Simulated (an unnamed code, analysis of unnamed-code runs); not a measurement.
**Where In_Li puts its levels in the gap of Li2O (Fm-3m)**

Wanted: the transition levels of a substitutional impurity in Li2O (Fm-3m), from a cell of 96 host atoms with 1 Li taken out and 1 In put in.

Program: the unnamed code. Level of theory: place-levels on LDA runs: charge-transition levels and formation energies with image-charge correction and potential alignment at the atomic sites. Results are calculated unless marked as measured.

## (1) Set-up

The cell holds 96 atoms: 63 Li, 1 In and 32 O. Its edges and angles: a = 8.988 Å, b = 8.988 Å, c = 8.988 Å, α = 90.0°, β = 90.0°, γ = 90.0°. It derives from Li2O (space group Fm-3m). Nearest the centre at fractional (0.375, 0.375, 0.375): In4 at 0.00 Å, O24 at 1.95 Å, O58 at 1.95 Å, O35 at 1.95 Å, O93 at 1.95 Å, Li20 at 2.25 Å, Li31 at 2.25 Å, Li54 at 2.25 Å.

Screening for the image-charge correction: ε∞ = 2.93, ε0 = 6.74, computed on the host (DFPT, PBEsol, on the LDA cell), and a cell off the functional's own equilibrium shifts the ionic part.

The cell's shortest repeat is 9.0 Å.

## (2) Charge states

A transition level is the Fermi level at which two charge states cost the same, so each charge needs its own total energy, at its own relaxed structure.

Each atom starts 0.05 Å or so off its site in a random direction: a symmetric start keeps its symmetry, and would miss off-centre moves and Jahn–Teller distortions. Forces are taken at the zone centre alone. The cell holds 1 electron fewer than the neutral one, with a uniform background that keeps it neutral on the whole. The electron count is odd, so at least one spin is unpaired; this run locks the moment at 1 μB.

The sampling was tested on the host first: at the k-points planned (1x1x1 Gamma-centred) its energy lies 0.003 eV an atom from the dense-mesh value, under the bound of 0.02 eV set for this test; that bounds the host's error, not the defect's.

One of the inputs; charge, spin and start change from state to state.

Input file qp1_M1.relax_smeared/input.yaml:

```yaml
crystal:
  lattice:
    - [4.49390788, 0.0, 0.0]
    - [0.0, 4.49390788, 0.0]
    - [0.0, 0.0, 4.49390788]
  atoms:
    - { symbol: Li, position: [0.25, 0.25, 0.75] }
    - { symbol: Li, position: [0.25, 0.75, 0.25] }
    - { symbol: Li, position: [0.75, 0.25, 0.25] }
    - { symbol: Li, position: [0.75, 0.75, 0.75] }
    - { symbol: Li, position: [0.25, 0.25, 0.25] }
    - { symbol: Li, position: [0.25, 0.75, 0.75] }
    - { symbol: Li, position: [0.75, 0.25, 0.75] }
    - { symbol: Li, position: [0.75, 0.75, 0.25] }
    - { symbol: O, position: [0.0, 0.0, 0.0] }
    - { symbol: O, position: [0.0, 0.5, 0.5] }
    - { symbol: O, position: [0.5, 0.0, 0.5] }
    - { symbol: O, position: [0.5, 0.5, 0.0] }
  supercell: [2, 2, 2]
  defects: [{ substitution: { at: 3, symbol: In } }]
total_charge: 1
basis:
  ecutwfc: 420
  xc_grid: 2
hamiltonian:
  xc: lda
kpoints:
  mp_grid: { grid: [1, 1, 1] }
magnetization:
  spin_polarized: true
  initial_magnetization: 1
  spin_locking: { lock_magnetization: hard }
scf:
  occupations: { method: fermi_dirac, width: 0.01 }
  max_iter: 100
output:
  forces: true
  charged_corrections: { epsilon: 2.93, static_epsilon: 6.74 }
relax:
  f_tol: 0.01
  max_steps: 80
  random_displacement: { amplitude: 0.05, seed: 1012 }
checkpoint:
  write: "../qp1_M1.relax_smeared.run"
  compress: false
  write_wavefunctions: true
  write_every: 100000
```

On the command line:

```sh
$ dft run input.yaml --threads 4 --pin off --max-ram 14131MiB --backend cpu --events-out ev --progress --plain --runs-dir out
```

The run of this state that the levels use, under LDA:

Input file qp1_M1.point/input.yaml:

```yaml
crystal:
  checkpoint: "../qp1_M1.relax_smeared.run"
  host: checkpoint
total_charge: 1
basis:
  ecutwfc: 420
  xc_grid: 2
hamiltonian:
  xc: lda
kpoints:
  mp_grid: { grid: [1, 1, 1] }
magnetization:
  spin_polarized: true
  initial_magnetization: 1
  spin_locking: { lock_magnetization: hard }
scf:
  occupations: { method: fermi_dirac, width: 0.01 }
  max_iter: 100
output:
  forces: true
  eigenvalues: true
  charged_corrections:
    epsilon: 2.93
    static_epsilon: 6.74
    defect_position: [0.375, 0.375, 0.375]
  eigenstates: { localisation: true }
  populations: true
  efg: {}
  band_densities: [{ bands: [v1, v1] }, { bands: [c1, c1] }]
  write_density: true
  write_potential: true
  volumetric_format: npy
checkpoint:
  write: "../qp1_M1.point.run"
  compress: false
  write_wavefunctions: false
  write_every: 100000
```

Relaxations under LDA at the zone centre alone; times on 4 threads of Arm Neoverse V2, shared host:

```
charge  moment (μB)  occupations    outcome  steps  largest displacement against the far atoms (Å)     time
     0            0  fermi-dirac  converged     31                                            0.53  2.1 min
    +1            1  fermi-dirac  converged      5                                            0.19     46 s
```

Single points under LDA at the zone centre alone; times on 4 threads of Arm Neoverse V2, shared host:

```
charge  moment (μB)  occupations    outcome   time
     0            0  fermi-dirac  converged  8.4 s
    +1            1  fermi-dirac  converged   25 s
```

Distances (Å) from In4 to the nearest atoms after relaxation with LDA:

```
charge  moment (μB)      1.      2.      3.      4.       5.       6.
     0            0  O 2.24  O 2.24  O 2.24  O 2.34  Li 2.39  Li 2.39
    +1            1  O 2.12  O 2.12  O 2.12  O 2.12  Li 2.44  Li 2.44
```

## (3) Placing the levels, LDA

A charged cell interacts with its images and the background, and its potential has another zero than the host's. place-levels removes the first by a point-charge model, screened by the static dielectric constant since the ions have relaxed around the charge, and the second by comparing potentials at atoms far from the defect.

The host is a run of the defect-free crystal in the same cutoffs, grids and k-points, so that basis and sampling errors cancel in part in the differences. Its band edges come from a run of the primitive cell that searches the zone for them. The host is run in a cell of 12 atoms on a matching mesh. Chemical potentials are energies per atom of Li (bcc) and In (body-centred tetragonal), run with the same functional and cutoff.

Input file levels.point.yaml:

```yaml
host:
  run: host.point.run
  levels_from: { run: edges.point.run }
states: [q0.point.run, qp1_M1.point.run]
geometry_from:
  q0.point.run: q0.relax_smeared.run
  qp1_M1.point.run: qp1_M1.relax_smeared.run
chemical_potentials:
  Li:
    energy: -201.638948
    dataset: "<sha256 of the dataset>"
  In:
    energy: -5457.164689
    dataset: "<sha256 of the dataset>"
epsilon: 2.93
static_epsilon: 6.74
vertical:
  - { from: qp1_M1.point.run, to: qp1_M1.point_neutral.run }
```

On the command line:

```sh
$ dft place-levels levels.point.yaml -- --threads 4 --pin off --max-ram 14131MiB
```

Numbers of over 12 decimals in the logs are rounded to 6 here.

The log of the run:

```text
[... repeated set-up lines and file paths are left out, and long positions are rounded to six places ...]
(+1/0) 2.628 eV above the valence edge, 2.331 eV under the conduction edge
formation energy of charge +1: +3.297 eV with the Fermi level at the valence edge
formation energy of charge 0: +5.925 eV with the Fermi level at the valence edge
vertical +1 to 0: no energy, since no alignment is typed
  the change from vertical[0].from (qp1_M1.point.run) to vertical[0].to (qp1_M1.point_neutral.run): by its potential at epsilon 2.93 it stands at 0.375 0.375 0.375, with an rms radius of about 2.3 Å (1.3 1.3 1.3 Å across the planes of the cell's vectors); [...]
  edges by lda of host.levels_from (edges.point.run), its mesh sampled to repeats of 34.95 Å (the valence edge -0.009 eV and the conduction edge -0.002 eV from those of the host's own run), gap 4.959 eV; the host is sampled to repeats of 8.99 Å
  the defect's cells are sampled to repeats of 8.99 Å, like sampling
  charge +1: -36036.5764 eV with its correction of +0.736 eV, at epsilon 6.74, aligned at sites: +0.3987 eV, mean over 53 atomic sites at or beyond 4.49 Å from the defect at [0.3750, 0.3750, 0.3750], with +0.000000 for the charge's moments and without [...]
  charge 0: +0.000 eV for its dipole among its images, +0.000 omitted
  of states[1] (qp1_M1.point.run): its only k-point is the zone centre, where a defect's energies can be off by tenths of an eV or more: see "From the zone centre to a mesh" in the quickstart; [...]
  of states[0] (q0.point.run): its only k-point is the zone centre, where a defect's energies can be off by tenths of an eV or more: see "From the zone centre to a mesh" in the quickstart; [...]
  of vertical[0].from (qp1_M1.point.run): its only k-point is the zone centre, where a defect's energies can be off by tenths of an eV or more: see "From the zone centre to a mesh" in the quickstart
  of vertical[0].to (qp1_M1.point_neutral.run): its only k-point is the zone centre, where a defect's energies can be off by tenths of an eV or more: see "From the zone centre to a mesh" in the quickstart
```

Wall time 0.22 s (4 threads of Arm Neoverse V2, shared host).

Levels between the charges placed, in eV above the valence top:

```
     gap (eV)  (+1/0)
LDA      4.96    2.63
```

Corrections by state:

```
charge  moment (μB)  image terms and alignment (eV)  band filling (eV)  ε used  over the lowest of its charge, as the program ranks them, band filling apart (eV)
    +1          1.0                           0.736                  -    6.74                                                                              0.000
     0          0.0                           0.000                  -       -                                                                              0.000
```

The charged structures listed were also run neutral, and place-levels reads from each pair, by the potential or the spins, how wide the charge is by which they differ; that can be the carrier of either run.

```
charge  rms radius (Å)  spread where it is widest against the cell (Å)  wide from (Å)  reading
    +1             2.3                                            1.32           1.56   narrow
```

The neutral runs of these pairs need not share the spin of the lowest neutral state, and very wide values only mean spread over the cell.

From the program's caveats on the states, each cut to its opening words:

- charge +1 (1 μB), 0: its only k-point is the zone centre, where a defect's energies can be off by tenths of an eV or more
- charge +1 (1 μB): its alignment with the host at atomic sites is doubtful: the mean over the far sites moves by -0.0750 eV from their farther parts to their nearer, more than [...]
- charge 0: its alignment with the host at atomic sites is doubtful: the mean over the far sites moves by -0.0874 eV from their farther parts to their nearer, more than [...]

The host's formation energy from the elements is -2.097 eV per atom; it sets how far the chemical potentials can move.

Limit set by the element alone; other compounds of these elements are not counted. Chemical potentials from the elements' reference states: Li 0.00 eV, O -6.29 eV, In 0.00 eV. Formation energy by charge state (Li-rich; gap 4.96 eV):

```
charge  at valence top (eV)  at conduction bottom (eV)  correction included (eV)
    +1                 3.30                       8.26                      0.74
     0                 5.92                       5.92                      0.00
```

(Fermi level (eV), lowest formation energy (eV)): (0.00, 3.30), (0.45, 3.75), (0.90, 4.20), (1.35, 4.65), (1.80, 5.10), (2.25, 5.55), (2.71, 5.92), (3.16, 5.92), (3.61, 5.92), (4.06, 5.92), (4.51, 5.92), (4.96, 5.92)

Limit set by the element alone; other compounds of these elements are not counted. Chemical potentials from the elements' reference states: O 0.00 eV, Li -3.15 eV, In 0.00 eV. Formation energy by charge state (O-rich; gap 4.96 eV):

```
charge  at valence top (eV)  at conduction bottom (eV)  correction included (eV)
    +1                 0.15                       5.11                      0.74
     0                 2.78                       2.78                      0.00
```

(Fermi level (eV), lowest formation energy (eV)): (0.00, 0.15), (0.45, 0.60), (0.90, 1.05), (1.35, 1.50), (1.80, 1.95), (2.25, 2.40), (2.71, 2.78), (3.16, 2.78), (3.61, 2.78), (4.06, 2.78), (4.51, 2.78), (4.96, 2.78)

## (4) Results

| Property | Result |
| --- | --- |
| gap of the host | 4.96 eV (LDA) |
| level (plus 1/0) | 2.63 eV above the valence top |
| lowest of the charges placed, just above the valence top (0.02 eV) | +1 |
| lowest of the charges placed, just below the conduction bottom (0.02 eV) | 0 |
| lowest formation energy at mid-gap of the charges run, Li-rich | 5.78 eV |
| lowest formation energy at mid-gap of the charges run, O-rich | 2.63 eV |

**Reading.** Of the charges placed (0 and +1), the lowest changes at 2.63 eV (+1/0) above the valence top, in a gap of 4.96 eV. Charges above +1 and below 0 were not placed, so these runs say nothing of levels that involve them. States placed: +1 at 1 μB; 0 at 0 μB. Other spin states or structures, where not listed, weren't placed. In is taken at its element; compounds, which aren't counted here, bound the chemical potentials and would shift these formation energies. The program doubts the alignment of potentials for at least one state, a sign that the cell is small. Limits: sampling at the zone centre alone can move energies of charged and open-shell states by tenths of an eV or more in cells of this size; the images are only 9.0 Å apart; LDA makes the gap too small and tends to spread out bound carriers; where a gas molecule sets a chemical potential or the host's formation energy, its binding is uncorrected; spin–orbit coupling, which can matter with heavy atoms, is left out.

[Logs are printed without paths, hosts, clocks, repeated set-up lines and the standing remarks that a program may print on its own settings, such as how far it seeks lower states.]

[Hosts, paths, dates, database ids (printed as entryN), source tags and the programs' standing remarks are cut or masked in the printed files.]

[Where a table of states has a column of steps, it counts the stored structures, which are thinned; the runs took as many ionic steps or more.]

[A defect's name tells the site on which it was built; relaxed atoms can leave that site.]

[For some hosts the program warned that the k-mesh of the response run may be too coarse for force constants and the static dielectric constant; such warnings are not shown here.]
